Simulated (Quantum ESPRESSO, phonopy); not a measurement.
## KBr: zero-point energy against volume, fitted and tested on a withheld row

System: KBr, 1 K and 1 Br in the cell, space group Fm-3m. From the study “Grüneisen parameters and expansion of KBr (Fm-3m)”.

Method: DFT PBE, scalar-relativistic, plane waves, GBRV ultrasoft pseudopotentials (Quantum ESPRESSO 7.5). Settings shared by all rows: cutoff 40 Ry. The printed pressures lie 0.54 GPa below −dE/dV of the same runs on average, in a series that spans 1.4 GPa: energy and stress disagree, as they do when the basis is incomplete, so the pressures are not converged, and volume, bulk modulus and expansion from the fit are rough. The supercell is 7.9 Å across at its narrowest and was not tested against a larger one: only its own wavevectors are exact, and acoustic branches between them, with the entropy at low temperature, can be off.

Computed values, one withheld:

| volume (Å³/atom) | zero-point energy (meV/atom) |
| --- | --- |
| 35.484 | 17.015 |
| 36.208 | 16.450 |
| 36.932 | 15.920 |
| 37.656 | 15.370 |
| 38.38 | 14.840 |
| 39.286 | ? |

**Question.** What zero-point energy should the row at volume = 39.286 Å³/atom hold? Fit a suitable law to the other rows.

**Law.** The zero-point energy is half the sum of ħω, so with a mean Grüneisen parameter its logarithm is a straight line in u = ln(V/37.656). In symbols, ln E_zp = c0 + c1 u, with zero-point energy in meV/atom.

**Fit.** Least squares on 5 rows: the means are -0.0197984 for u and 2.76634 for ln E_zp; the sums about the means are Sxx = 0.00384682 and Sxy = -0.00669652. So c1 = Sxy/Sxx = -1.74079 and c0 = 2.76634 − c1 × (-0.0197984) = 2.73188.

| volume (Å³/atom) | u | ln E_zp | computed | fit | computed − fit |
| --- | --- | --- | --- | --- | --- |
| 35.484 | -0.05941 | 2.8341 | 17.015 | 17.0355 | -0.0205 |
| 36.208 | -0.039212 | 2.8003 | 16.450 | 16.4469 | 0.0031 |
| 36.932 | -0.019414 | 2.7676 | 15.920 | 15.8898 | 0.0302 |
| 37.656 | 0 | 2.7324 | 15.370 | 15.3617 | 0.0083 |
| 38.38 | 0.019044 | 2.6973 | 14.840 | 14.8608 | -0.0208 |

The slope gives a mean γ = −c1 = 1.74, weighted by frequency.

**Prediction.** At volume = 39.286 Å³/atom, u = 0.042376, the fit gives ln E_zp = 2.6581, so the law predicts 14.2693 meV/atom. The computed value is 14.220 meV/atom, 0.0493 below the prediction (0.3 % of it). The row lies beyond the fitted rows, so this is an extrapolation.

Measured cost of this study's runs, whether or not they are used above (PBE, KBr, cutoff 40 Ry), on shared hosts:

| program | run | atoms | k-mesh | supercell | hardware | runs | wall time |
| --- | --- | --- | --- | --- | --- | --- | --- |
| Quantum ESPRESSO's pw.x | SCF | 2 | 6×6×6 | – | 4 MPI ranks of Arm Neoverse V2 | 1 | 3.5 s |
| Quantum ESPRESSO's pw.x | cell relaxation | 2 | 6×6×6 | – | 4 MPI ranks of Arm Neoverse V2 | 1 | 23 s |
| Quantum ESPRESSO's pw.x | SCF | 2 | 8×8×8 | – | 4 MPI ranks of Arm Neoverse V2 | 6 | 6.3 to 8 s each |
| Quantum ESPRESSO's ph.x | phonons by linear response | 2 | 8×8×8 | – | 4 MPI ranks of Arm Neoverse V2 | 6 | 78 to 95 s each |
| Quantum ESPRESSO's pw.x | SCF | 16 in the unit cell | 2×2×2 | 2×2×2 | 2 MPI ranks of Arm Neoverse V2 | 7 | 3.6 to 4.4 min each |

Each time is that of one step. Some steps read the files of earlier runs, which need not all be listed here.

[Hosts, paths, dates, database ids (printed as entryN), source tags and the programs' standing remarks are cut or masked in the printed files.]

[A step with changed settings may run another functional than the one named; its input shows which.]
